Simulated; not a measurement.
# HfB2: valence-band photoemission

Wanted: projected DOS of HfB2, weighted into photoemission and X-ray emission spectra, at several levels of theory.

Calculated with an electronic-structure code; DFT, PBE, plane-wave PAW, default files, scalar-relativistic, in the first sound run; inputs show where later runs differ.

Most raw output is cut from this account.

## Step 1: The structure

Symmetry: P6/mmm, No. 191, hexagonal system. Conventional cell: a = 3.140 Å, b = 3.140 Å, c = 3.480 Å, α = 90.00°, β = 90.00°, γ = 120.00°. Nearest to Hf lie 12 B at 2.51 Å. B has 3 B at 1.81 Å and 6 Hf at 2.51 Å nearest. Farther neighbours are not listed.

As a file:

```cif
data_structure
_symmetry_space_group_name_H-M 'P6/mmm'
_symmetry_Int_Tables_number 191
_cell_length_a 3.1400
_cell_length_b 3.1400
_cell_length_c 3.4800
_cell_angle_alpha 90.000
_cell_angle_beta 90.000
_cell_angle_gamma 120.000
_cell_volume 29.71
loop_
_atom_site_label
_atom_site_type_symbol
_atom_site_symmetry_multiplicity
_atom_site_Wyckoff_symbol
_atom_site_fract_x
_atom_site_fract_y
_atom_site_fract_z
_atom_site_occupancy
Hf1 Hf 1 a 0.00000 0.00000 0.00000 1
B1 B 2 d 0.66667 0.33333 0.50000 1
```

## Step 2: The base run

First the ground state, then the DOS by atom and shell, which the cross sections turn into spectra. The DOS is taken on a denser mesh than the density.

Input file input.yaml:

```yaml
crystal:
  lattice:
    - [3.14, 0.0, 0.0]
    - [-1.57, 2.7193197679, 0.0]
    - [0.0, 0.0, 3.48]
  atoms:
    - { symbol: Hf, position: [0.0, 0.0, 0.0] }
    - { symbol: B, position: [0.6666666667, 0.3333333333, 0.5] }
    - { symbol: B, position: [0.3333333333, 0.6666666667, 0.5] }
kpoints:
  mp_grid: { grid: [12, 12, 10] }
  band_path:
    path:
      - [[0.0, 0.0, 0.0], [0.5, 0.0, 0.0], [0.333333, 0.333333, 0.0], [0.0, 0.0, 0.0], [0.0, 0.0, 0.5], [0.5, 0.0, 0.5], [0.333333, 0.333333, 0.5], [0.0, 0.0, 0.5]]
      - [[0.5, 0.0, 0.5], [0.5, 0.0, 0.0]]
      - [[0.333333, 0.333333, 0.5], [0.333333, 0.333333, 0.0]]
    npoints: 10
scf:
  occupations: { method: fermi_dirac, width: 0.05 }
  n_extra_bands: 10
hamiltonian:
  xc: pbe
  pseudopotentials: { kind: paw }
output:
  forces: true
  stress: true
  dos:
    projected: true
    de: 0.05
    e_range: [-30, 12]
    nscf_kmesh: { grid: [24, 24, 18] }
  fatbands: true
```

The run is started by

```console
$ dft run input.yaml --threads 2 --pin off --max-ram 4096MiB --backend cpu --events-out ev --progress --plain --runs-dir out
```

Run time: 5.2 s. Hardware: 2 threads of Intel Xeon 6975P-C (Granite Rapids), shared host; peak memory 0.53 GiB.

This step gave:

```
free energy                                    : -16036.2168 eV
energy at zero smearing                        : -16036.2154 eV
smearing term TS                               : 0.002736 eV
Fermi energy                                   : 20.65 eV
symmetry operations                            : 24
pressure                                       : 1.352 GPa
zero of energy                                 : Fermi level
share of occupied states in no projected shell : 0.0011 of the occupied states in the window
DOS at the Fermi level                         : 0.2638 states/eV/cell
```

The electronic bands at the labelled points (eV, zero at the Fermi level; # counts the bands kept):

```tsv
point	#9	#10	#11	#12	#13	#14	#15	#16
Γ	-3.08	-2.98	-2.98	-2.81	3.93	3.93	4.56	4.56
halfway	-5.64	-3.63	-3.13	-2.34	2.04	3.23	3.68	3.86
M	-9.06	-4.21	-3.46	-2.94	2.09	2.64	5.48	5.62
halfway	-8.88	-5.64	-3.81	-0.81	-0.62	3.32	4.87	6.04
K	-8.32	-7.81	-2.65	-2.65	1.66	1.66	3.37	9.31
halfway	-5.86	-4.29	-3.70	-1.39	1.51	1.53	4.33	6.07
Γ	-3.08	-2.98	-2.98	-2.81	3.93	3.93	4.56	4.56
halfway	-6.20	-2.36	-2.36	0.08	1.31	1.31	2.87	2.87
A	-8.43	-1.22	-1.22	0.23	0.23	0.91	0.91	2.14
halfway	-6.68	-5.12	-3.90	-1.80	2.68	2.77	3.12	4.38
L	-7.53	-5.05	-4.79	-2.75	3.96	4.07	6.15	7.10
halfway	-8.02	-5.35	-4.14	-2.94	4.26	5.30	6.42	6.67
H	-9.17	-5.57	-3.24	-3.24	4.38	5.34	6.83	6.83
halfway	-6.14	-5.67	-4.43	-2.20	2.91	3.79	3.83	4.50
A	-8.43	-1.22	-1.22	0.23	0.23	0.91	0.91	2.14
jump to L	-7.53	-5.05	-4.79	-2.75	3.96	4.07	6.15	7.10
halfway	-8.93	-4.37	-3.39	-3.36	1.33	4.61	5.87	6.69
M	-9.06	-4.21	-3.46	-2.94	2.09	2.64	5.48	5.62
jump to H	-9.17	-5.57	-3.24	-3.24	4.38	5.34	6.83	6.83
halfway	-8.76	-6.81	-3.06	-3.06	3.82	3.82	4.02	7.12
K	-8.32	-7.81	-2.65	-2.65	1.66	1.66	3.37	9.31
```

Of the projections kept (Hf s, Hf d, Hf f, B s, B p, not projected), the largest for each band there; the rest of the weight can lie on other orbitals:

```tsv
point	#9	#10	#11	#12	#13	#14	#15	#16
Γ	Hf d 0.86	B p 0.64	B p 0.64	B p 0.95	Hf d 1.00	Hf d 1.00	Hf d 0.64	Hf d 0.64
M	B s 0.58	Hf d 0.51	B p 0.97	Hf d 0.87	B p 0.94	Hf d 0.98	Hf d 0.62	Hf d 0.91
K	B p 0.41	B p 0.73	Hf d 0.53	Hf d 0.53	Hf d 0.75	Hf d 0.75	Hf d 0.79	B p 0.52
Γ	Hf d 0.86	B p 0.64	B p 0.64	B p 0.95	Hf d 1.00	Hf d 1.00	Hf d 0.64	Hf d 0.64
A	B p 0.61	B p 0.99	B p 0.99	Hf d 0.69	Hf d 0.69	Hf d 0.99	Hf d 0.99	Hf d 0.84
L	B p 0.69	B p 0.72	Hf d 0.60	B p 0.92	B s 0.63	Hf d 0.80	Hf d 1.00	Hf d 0.56
```

The DOS has structure finer than the step of the table below, so its rows give means over 1 eV, whole bins alone (the curve runs from -15.3 to 11.9 eV). Peaks (eV: height): total -11.8: 112; Hf 4f -11.8: 111; B 2p -3.8: 1.94, -3.0: 1.09, 7.5: 0.600, 10.9: 0.649; Hf 5d -3.8: 0.914, -3.0: 0.649, 4.4: 1.15, 6.4: 0.862; B 2s -11.9: 0.394, -10.4: 0.325, 6.5: 0.313, 7.4: 0.392.

* holds the states left over by the projection beside any projected weight of its own. Table of DOS by E, zero at the Fermi level; means over each step; values in states/eV/cell:

```tsv
E (eV)	total	Hf 4f	B 2p	Hf 5d	B 2s	Hf 6s	Hf 6p*
-14	0.0196	0	7.1e-4	3.8e-4	0.00956	0.00883	1.0e-4
-13	0.181	0.00193	0.0237	0.00607	0.0868	0.0584	0.00350
-12	14.3	13.9	0.108	0.0396	0.195	0.0616	0.0154
-11	0.707	0.0485	0.176	0.124	0.291	0.0409	0.0266
-10	0.656	0.0126	0.210	0.170	0.229	0.0195	0.0143
-9	0.320	0.00482	0.136	0.0597	0.104	0.00729	0.00885
-8	0.658	0.00679	0.332	0.123	0.162	0.0182	0.0157
-7	0.635	0.00422	0.360	0.123	0.104	0.0308	0.0122
-6	0.797	0.00330	0.516	0.155	0.0688	0.0384	0.0163
-5	1.14	0.00366	0.768	0.251	0.0585	0.0344	0.0211
-4	1.85	0.00435	1.20	0.529	0.0368	0.0336	0.0420
-3	1.41	0.00265	0.815	0.537	0.0128	0.00511	0.0336
-2	0.834	0.00195	0.275	0.535	0.00429	0.0101	0.00898
-1	0.395	9.4e-4	0.103	0.281	0.00126	0.00463	0.00433
0	0.264	5.5e-4	0.0707	0.186	6.6e-4	0.00189	0.00404
1	0.727	0.00146	0.223	0.464	0.0157	0.00549	0.0168
2	1.07	0.00179	0.302	0.663	0.0584	0.0147	0.0330
3	1.17	0.00117	0.250	0.800	0.0611	0.0192	0.0415
4	1.52	0.00112	0.313	0.996	0.106	0.0447	0.0624
5	1.72	9.9e-4	0.318	1.04	0.194	0.0805	0.0839
6	1.70	9.2e-4	0.418	0.839	0.242	0.113	0.0876
7	1.84	8.6e-4	0.559	0.664	0.318	0.175	0.124
8	1.55	6.1e-4	0.521	0.390	0.333	0.155	0.146
9	1.30	4.7e-4	0.493	0.287	0.246	0.111	0.165
10	1.28	3.8e-4	0.456	0.189	0.234	0.146	0.253
11	1.45	3.4e-4	0.511	0.173	0.210	0.196	0.361
```

This run's widths, added to any smearing of the DOS itself: Gaussian 0.1 eV, Lorentzian 0.2 eV. The intensity by binding energy, zero at the Fermi level; values in % of the maximum within 13 eV:

```tsv
binding energy (eV)	21.2 eV	150 eV	900 eV	1486.7 eV	9251.7 eV
-1	0.875	0.00856	0.00937	0.0109	0.0354
0	7.89	0.0149	0.0257	0.0410	0.287
1	27.6	0.0308	0.0697	0.124	0.997
2	53.2	0.0540	0.122	0.222	1.83
3	76.7	0.0907	0.138	0.246	2.01
4	82.0	0.116	0.142	0.245	2.00
5	44.4	0.0963	0.0916	0.141	1.01
6	27.2	0.0901	0.0794	0.109	0.666
7	23.1	0.116	0.0975	0.123	0.619
8	22.9	0.169	0.139	0.164	0.635
9	10.7	0.213	0.192	0.204	0.432
10	23.1	0.504	0.470	0.503	1.10
11	-	2.19	2.14	2.17	2.72
12	-	30.9	30.9	30.9	31.2
13	-	0.900	0.881	0.885	1.11
14	-	0.262	0.260	0.260	0.285
15	-	0.123	0.123	0.123	0.131
```

Maxima picked by a test of local sharpness, so broad peaks and shoulders can be missing; peaks within 0.45 eV of a curve's cut are left out. Valence peaks, by row:

```tsv
photon energy (eV)	binding energy (eV)	height (% of the maximum within 13 eV)	main shell	its share (%)
21.2	7.7	23.26	B 2p	46.06
21.2	6.3	29.17	B 2p	49.82
21.2	3.8	100	Hf 5d	55.86
21.2	2.95	77.89	Hf 5d	63.57
150	11.8	100	Hf 4f	99.93
900	11.8	100	Hf 4f	99.97
1487	11.8	100	Hf 4f	99.96
9252	11.8	100	Hf 4f	99.54
```

The intensity has structure finer than the step of the table below, so its rows give means over 0.5 eV, whole bins alone (the curve runs from -15.3 to 1.43 eV). Peaks (eV: height): Hf L-beta5 -3.08: 100.0; B K -3.77: 99.5; B K, E along x -10.28: 23.7, -3.77: 63.5; B K, E along y -10.28: 23.7, -3.77: 63.5; B K, E along z -3.77: 171, -2.98: 118.

Shapes are the site's partial DOS without matrix elements, which overweights lines from ligand s bands. Intensity against emission energy less the core level's binding energy, zero at the Fermi level; means over each step; values in % of the unpolarised maximum:

```tsv
emission energy less the core level's binding energy (eV)	Hf L-beta5	B K	B K, E along x	B K, E along y	B K, E along z
-15.0	10.8	0.0601	0.0719	0.0719	0.0365
-14.5	12.3	0.0754	0.0918	0.0918	0.0428
-14.0	14.2	0.123	0.154	0.154	0.0623
-13.5	16.5	0.558	0.717	0.717	0.239
-13.0	19.1	1.70	2.23	2.23	0.648
-12.5	22.3	3.47	4.64	4.64	1.12
-12.0	25.7	8.06	10.5	10.5	3.10
-11.5	29.3	9.32	12.7	12.7	2.59
-11.0	32.8	12.1	17.6	17.6	0.905
-10.5	36.0	15.0	22.4	22.4	0.421
-10.0	38.8	14.6	21.7	21.7	0.254
-9.5	41.3	9.45	14.1	14.1	0.220
-9.0	43.8	8.88	13.1	13.1	0.358
-8.5	46.6	17.0	24.7	24.7	1.56
-8.0	49.9	22.6	30.9	30.9	6.16
-7.5	53.8	23.8	30.2	30.2	10.9
-7.0	58.4	24.2	28.0	28.0	16.7
-6.5	63.7	29.6	30.9	30.9	27.0
-6.0	69.7	32.0	36.2	36.2	23.7
-5.5	76.3	48.6	56.9	56.9	32.0
-5.0	83.3	50.8	58.1	58.1	36.1
-4.5	89.9	57.4	58.3	58.3	55.5
-4.0	95.4	83.8	60.5	60.5	130
-3.5	98.9	75.5	53.8	53.8	119
-3.0	99.8	60.4	37.7	37.7	106
-2.5	97.6	32.2	19.4	19.4	57.6
-2.0	92.5	19.0	12.5	12.5	31.8
-1.5	84.8	12.5	7.81	7.81	22.0
-1.0	75.4	7.28	4.23	4.23	13.4
-0.5	65.3	3.38	1.79	1.79	6.50
0.0	55.4	1.79	0.906	0.906	2.95
0.5	46.4	0.269	0.178	0.178	0.390
1.0	38.6	0.155	0.118	0.118	0.225
```

Sums over each group's atoms; left-over states aren't shared out by site. Site centres, by row:

```tsv
group	element	shell	occupied states	centre of occupied part (eV)	centre up to the window's top (eV)
Hf1	Hf	6s	0.3724	-8.789	4.294
Hf1	Hf	5d	2.995	-4.423	2.073
Hf1	Hf	4f	13.99	-11.78	-11.77
B2	B	2s	1.364	-9.504	0.8744
B2	B	2p	5.043	-5.319	0.5814
```

Window up to 11.9 eV. Shell moments, by row:

```tsv
element	shell	occupied states an atom	centre of occupied part (eV)	rms width of occupied part (eV)	centre up to the window's top (eV)	rms width up to the window's top (eV)
Hf	6s	0.3724	-8.789	3.569	4.294	7.83
Hf	6p*	0.2241	-6.471	3.349	6.824	5.777
Hf	5d	2.995	-4.423	2.956	2.073	5.128
Hf	4f	13.99	-11.78	0.3146	-11.77	0.5552
B	2s	0.6822	-9.504	2.451	0.8744	8.707
B	2p	2.522	-5.319	2.59	0.5814	6.785
```

Shapes are the site's partial DOS without matrix elements, which overweights lines from ligand s bands. Emission peaks, by row:

```tsv
line	energy (eV)	height (%)
Hf L-beta5	-3.1	100
B K	-11.8	10.94
B K	-10.3	15.96
B K	-7.65	24.09
B K	-6.3	32.16
B K	-5.35	52.62
B K	-3.8	100
B K	-3	65.15
B K, E along x	-11.8	13.81
B K, E along x	-10.3	23.78
B K, E along x	-7.75	31.52
B K, E along x	-5.35	61.17
B K, E along x	-4.45	58.64
B K, E along x	-3.8	63.8
B K, E along y	-11.8	13.81
B K, E along y	-10.3	23.78
B K, E along y	-7.75	31.52
B K, E along y	-5.35	61.17
B K, E along y	-4.45	58.64
B K, E along y	-3.8	63.8
B K, E along z	-6.35	31.04
B K, E along z	-5.25	35.81
B K, E along z	-3.8	172.4
B K, E along z	-2.95	118.6
```

Recipe: projected DOS times atomic cross section and asymmetry factor (linear light, 54.7° from the polarisation), occupied states only, Fermi edge at 300 K, a Lorentzian width of 0.2 eV growing by 0 eV per eV of binding energy, and a resolution of 0.1 eV. Curves are cut 10 eV under the photon energy, above any shell that the free atom's threshold puts out of reach, or at the lower edge of the window: 10.7 eV at 21.2 eV, 15.3 eV at 150 eV, 15.3 eV at 900 eV, 15.3 eV at 1486.7 eV and 15.3 eV at 9251.7 eV. A star in tables and legends marks shells that hold the states left over by the projection (0.1 % of the filled ones), a stand-in for orbitals that the files don't project on. Matrix elements of the solid and inelastic losses aren't modelled, nor non-dipole terms, which matter above 3 keV.

How the area divides among the shells (%):

```tsv
shell	21.2 eV	150 eV	900 eV	1486.7 eV	9251.7 eV
Hf 6s	0.0	0.0	0.0	0.1	2.4
Hf 5d	60.1	0.3	1.5	2.8	19.8
Hf 4f	0.0	98.2	98.3	96.9	76.8
B 2s	3.2	1.0	0.2	0.2	0.6
B 2p	36.5	0.5	0.0	0.0	0.0
```

The DOS rests on a finite mesh, so a small value at the Fermi level is uncertain. At the Fermi level the DOS is 0.26 states/eV a cell, and on the broadened curves Hf 5d holds 71 % of the total there.

## Step 3: With spin–orbit coupling

This step: DFT, PBE, plane-wave PAW, default files, with spin-orbit coupling.

Spin–orbit coupling splits and shifts levels of heavy atoms, so the bands are solved again with spinors.

Changes to input.yaml since step 2:

```diff
@@ -19,6 +19,6 @@
   occupations: { method: fermi_dirac, width: 0.05 }
-  n_extra_bands: 10
+  n_extra_bands: 20
 hamiltonian:
   xc: pbe
-  pseudopotentials: { kind: paw }
+  pseudopotentials: { kind: paw_fr }
 output:
@@ -31,2 +31,6 @@
     nscf_kmesh: { grid: [24, 24, 18] }
+    method: { smearing: { sigma: 0.08, scheme: gaussian } }
   fatbands: true
+magnetization:
+  noncollinear: true
+  spin_orbit: true
```

Run time: 49 s. Hardware: 2 threads; peak memory 1.1 GiB; 98 s of CPU time.

This step gave:

| Quantity | Value |
| --- | --- |
| free energy | -16054.8499 eV |
| energy at zero smearing | -16054.8489 eV |
| smearing term TS | 0.002157 eV |
| Fermi energy | 20.64 eV |
| pressure | 0.9772 GPa |
| share of occupied states in no projected shell | 0.001 of the occupied states in the window |
| DOS at the Fermi level | 0.3112 states/eV/cell |

The electronic bands at the labelled points (eV, zero at the Fermi level; # counts the bands kept):

```tsv
point	#17	#18	#19	#20	#21	#22	#23	#24
Γ	-2.83	-2.83	3.81	3.81	3.98	3.98	4.51	4.51
halfway	-2.34	-2.34	2.03	2.03	3.22	3.22	3.68	3.68
M	-2.94	-2.94	2.07	2.07	2.65	2.65	5.37	5.37
halfway	-0.84	-0.84	-0.59	-0.59	3.31	3.31	4.88	4.88
K	-2.62	-2.62	1.57	1.57	1.75	1.75	3.38	3.38
halfway	-1.39	-1.39	1.47	1.47	1.58	1.58	4.32	4.32
Γ	-2.83	-2.83	3.81	3.81	3.98	3.98	4.51	4.51
halfway	0.06	0.06	1.26	1.26	1.39	1.39	2.73	2.73
A	0.16	0.16	0.26	0.26	0.78	0.78	1.11	1.11
halfway	-1.80	-1.80	2.59	2.59	2.83	2.83	3.16	3.16
L	-2.77	-2.77	3.95	3.95	4.06	4.06	6.11	6.11
halfway	-2.93	-2.93	4.24	4.24	5.30	5.30	6.33	6.33
H	-3.04	-3.04	4.38	4.38	5.32	5.32	6.78	6.78
halfway	-2.20	-2.20	2.90	2.90	3.74	3.74	3.88	3.88
A	0.16	0.16	0.26	0.26	0.78	0.78	1.11	1.11
jump to L	-2.77	-2.77	3.95	3.95	4.06	4.06	6.11	6.11
halfway	-3.26	-3.26	1.33	1.33	4.60	4.60	5.86	5.86
M	-2.94	-2.94	2.07	2.07	2.65	2.65	5.37	5.37
jump to H	-3.04	-3.04	4.38	4.38	5.32	5.32	6.78	6.78
halfway	-2.92	-2.92	3.73	3.73	3.83	3.83	4.12	4.12
K	-2.62	-2.62	1.57	1.57	1.75	1.75	3.38	3.38
```

Of the projections kept (Hf s, Hf d, Hf f, B s, B p, not projected), the largest for each band there; the rest of the weight can lie on other orbitals:

```tsv
point	#17	#18	#19	#20	#21	#22	#23	#24
Γ	B p 0.94	B p 0.94	Hf d 0.99	Hf d 0.99	Hf d 0.91	Hf d 0.91	Hf d 0.72	Hf d 0.72
M	Hf d 0.87	Hf d 0.87	B p 0.94	B p 0.94	Hf d 0.98	Hf d 0.98	Hf d 0.72	Hf d 0.72
K	Hf d 0.52	Hf d 0.52	Hf d 0.76	Hf d 0.76	Hf d 0.74	Hf d 0.74	Hf d 0.79	Hf d 0.79
Γ	B p 0.94	B p 0.94	Hf d 0.99	Hf d 0.99	Hf d 0.91	Hf d 0.91	Hf d 0.72	Hf d 0.72
A	Hf d 0.69	Hf d 0.69	Hf d 0.71	Hf d 0.71	Hf d 0.96	Hf d 0.96	Hf d 0.99	Hf d 0.99
L	B p 0.91	B p 0.91	B s 0.62	B s 0.62	Hf d 0.80	Hf d 0.80	Hf d 0.98	Hf d 0.98
```

The DOS has structure finer than the step of the table below, so its rows give means over 1 eV, whole bins alone (the curve runs from -30.0 to 11.9 eV). Peaks (eV: height): total -28.7: 7.68, -12.7: 29.8, -10.9: 41.7; Hf 4f -12.7: 29.4, -10.9: 41.0; B 2p -5.6: 0.894, -3.8: 1.73, -3.0: 1.25, 7.5: 0.625; Hf 5d 5.0: 1.12, 5.6: 1.01, 6.0: 0.902, 6.5: 0.945; B 2s -11.3: 0.345, 7.5: 0.412, 8.1: 0.352, 8.4: 0.334.

* holds the states left over by the projection beside any projected weight of its own. DOS against E, zero at the Fermi level; means over each step; 7 of 8 lines; values in states/eV/cell:

```tsv
E (eV)	total	Hf 4f	B 2p	Hf 5d	B 2s	Hf 6s	Hf 6p*
-29	2.13	0	0.0770	0.0143	0.0194	0.00649	0
-28	1.87	5.8e-5	0.0344	0.00836	0.00450	0.00374	0
-27	0	0	0	0	0	0	0
-26	0	0	0	0	0	0	0
-25	0	0	0	0	0	0	0
-24	0	0	0	0	0	0	0
-23	0	0	0	0	0	0	0
-22	0	0	0	0	0	0	0
-21	0	0	0	0	0	0	0
-20	0	0	0	0	0	0	0
-19	0	0	0	0	0	0	0
-18	0	0	0	0	0	0	0
-17	0	0	0	0	0	0	0
-16	0	0	0	0	0	0	0
-15	0	0	0	0	0	0	0
-14	0.0214	0	7.8e-4	4.2e-4	0.0104	0.00963	1.2e-4
-13	5.73	5.53	0.0338	0.00962	0.0941	0.0583	0.00417
-12	0.821	0.455	0.0807	0.0290	0.179	0.0626	0.0141
-11	8.63	7.92	0.198	0.135	0.305	0.0391	0.0287
-10	0.665	0.0396	0.206	0.166	0.221	0.0193	0.0141
-9	0.338	0.00775	0.142	0.0630	0.108	0.00767	0.00937
-8	0.655	0.00877	0.331	0.122	0.159	0.0186	0.0158
-7	0.635	0.00502	0.361	0.123	0.103	0.0306	0.0125
-6	0.827	0.00386	0.538	0.160	0.0698	0.0391	0.0172
-5	1.10	0.00393	0.743	0.246	0.0572	0.0331	0.0204
-4	1.85	0.00470	1.20	0.533	0.0365	0.0336	0.0435
-3	1.40	0.00288	0.809	0.534	0.0133	0.00519	0.0345
-2	0.824	0.00207	0.274	0.525	0.00417	0.0101	0.00909
-1	0.400	0.00103	0.105	0.284	0.00127	0.00443	0.00436
0	0.278	6.1e-4	0.0743	0.197	6.6e-4	0.00204	0.00423
1	0.729	0.00153	0.225	0.464	0.0165	0.00558	0.0171
2	1.07	0.00185	0.301	0.660	0.0581	0.0145	0.0333
3	1.17	0.00121	0.250	0.792	0.0611	0.0199	0.0417
4	1.52	0.00117	0.313	0.994	0.106	0.0436	0.0644
5	1.70	0.00102	0.323	1.01	0.193	0.0801	0.0841
6	1.71	9.5e-4	0.417	0.842	0.247	0.114	0.0918
7	1.82	8.7e-4	0.546	0.657	0.316	0.175	0.126
8	1.56	6.3e-4	0.518	0.405	0.332	0.153	0.152
9	1.32	4.8e-4	0.496	0.293	0.249	0.110	0.170
10	1.28	3.9e-4	0.453	0.192	0.227	0.146	0.258
11	1.44	3.4e-4	0.507	0.176	0.206	0.190	0.366
```

Maxima picked by a test of local sharpness, so broad peaks and shoulders can be missing; peaks within 0.45 eV of a curve's cut are left out. Valence peaks, by row:

```tsv
photon energy (eV)	binding energy (eV)	height (% of the maximum within 13 eV)	main shell	its share (%)
21.2	7.65	24.71	B 2p	46.37
21.2	6.25	30.89	B 2p	50.02
21.2	3.8	100	Hf 5d	56.03
21.2	2.9	84.22	Hf 5d	64.99
150	12.65	76.98	Hf 4f	99.88
150	10.9	100	Hf 4f	99.78
1487	28.55	9.346	Hf 5p	99.53
1487	12.65	76.97	Hf 4f	99.94
1487	10.9	100	Hf 4f	99.83
5415	28.55	100.5	Hf 5p	99.82
5415	12.65	76.73	Hf 4f	99.64
5415	10.9	100	Hf 4f	99.22
```

Spectra as before, but with a recipe of its own (widths, and in some runs the light), which changes peak heights and what is resolved: Gaussian 0.2 eV, Lorentzian 0.2 eV plus 0 times the binding energy, linear light, analyser at 54.7°, Fermi edge at 77 K; some photon energies differ too.

Side by side:

```tsv
quantity	this run	base run	difference
DOS at the Fermi level (states/eV/cell)	0.3112	0.2638	0.0474
```

(Part 1 of 2 ends here.)

[Logs are printed without paths, hosts, clocks, repeated set-up lines and the standing remarks that a program may print on its own settings, such as how far it seeks lower states.]

[Hosts, paths, dates, database ids (printed as entryN), source tags and the programs' standing remarks are cut or masked in the printed files.]

[Maps of the electrostatic potential energy from the program leave out the sawtooth potential of an applied field or a dipole correction, so their vacuum need not be flat; work functions include it.]

[Peak lists hold at most the 14 tallest peaks of each spectrum; further lines can be left out.]
